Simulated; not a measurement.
Computed results, one entry a study.

```
How SrCl2 (Fm-3m) expands on warming
1.0
     0.00000    3.59075    3.59075
     3.59075    0.00000    3.59075
     3.59075    3.59075    0.00000
Sr Cl
1 2
Direct
  0.00000 0.00000 0.00000
  0.25000 0.25000 0.25000
  0.75000 0.75000 0.75000
# method: DFT RPBE, scalar-relativistic, plane waves, PAW
# program: unnamed code
# settings of one run: cutoff 487.2 eV, 6×6×6 k-mesh, fixed occupations, highest temperature 800 K, 2×2×2 q-mesh
# cost: 6 runs, 4.1 min in all on 4 threads of Intel Xeon Platinum 8488C (Sapphire Rapids), shared host (the runs of this entry)
# notes: The program’s warnings: phonon interpolation lacks quadrupole term and thermal expansion settings.
# settings of these figures: RPBE, 487.2 eV, k 6×6×6, q 2×2×2
# volume expansion coefficient at 298 K: 178.2 1e-6/K
# C_P at 298 K: 27.78 J/mol-atom/K
# entropy at 298 K: 44.55 J/mol-atom/K
# isothermal bulk modulus at 298 K: 18.84 GPa
# Grüneisen parameter at 298 K: 2.671
# volume at 298 K: 32.14 Å³/atom
# principal linear expansion coefficients at 298 K: 59.4, 59.4, 59.4 1e-6/K
```

[Logs are printed without paths, hosts, clocks, repeated set-up lines and the standing remarks that a program may print on its own settings, such as how far it seeks lower states.]

[Hosts, paths, dates, database ids (printed as entryN), source tags and the programs' standing remarks are cut or masked in the printed files.]

[A step with changed settings may run another functional than the one named; its input shows which.]
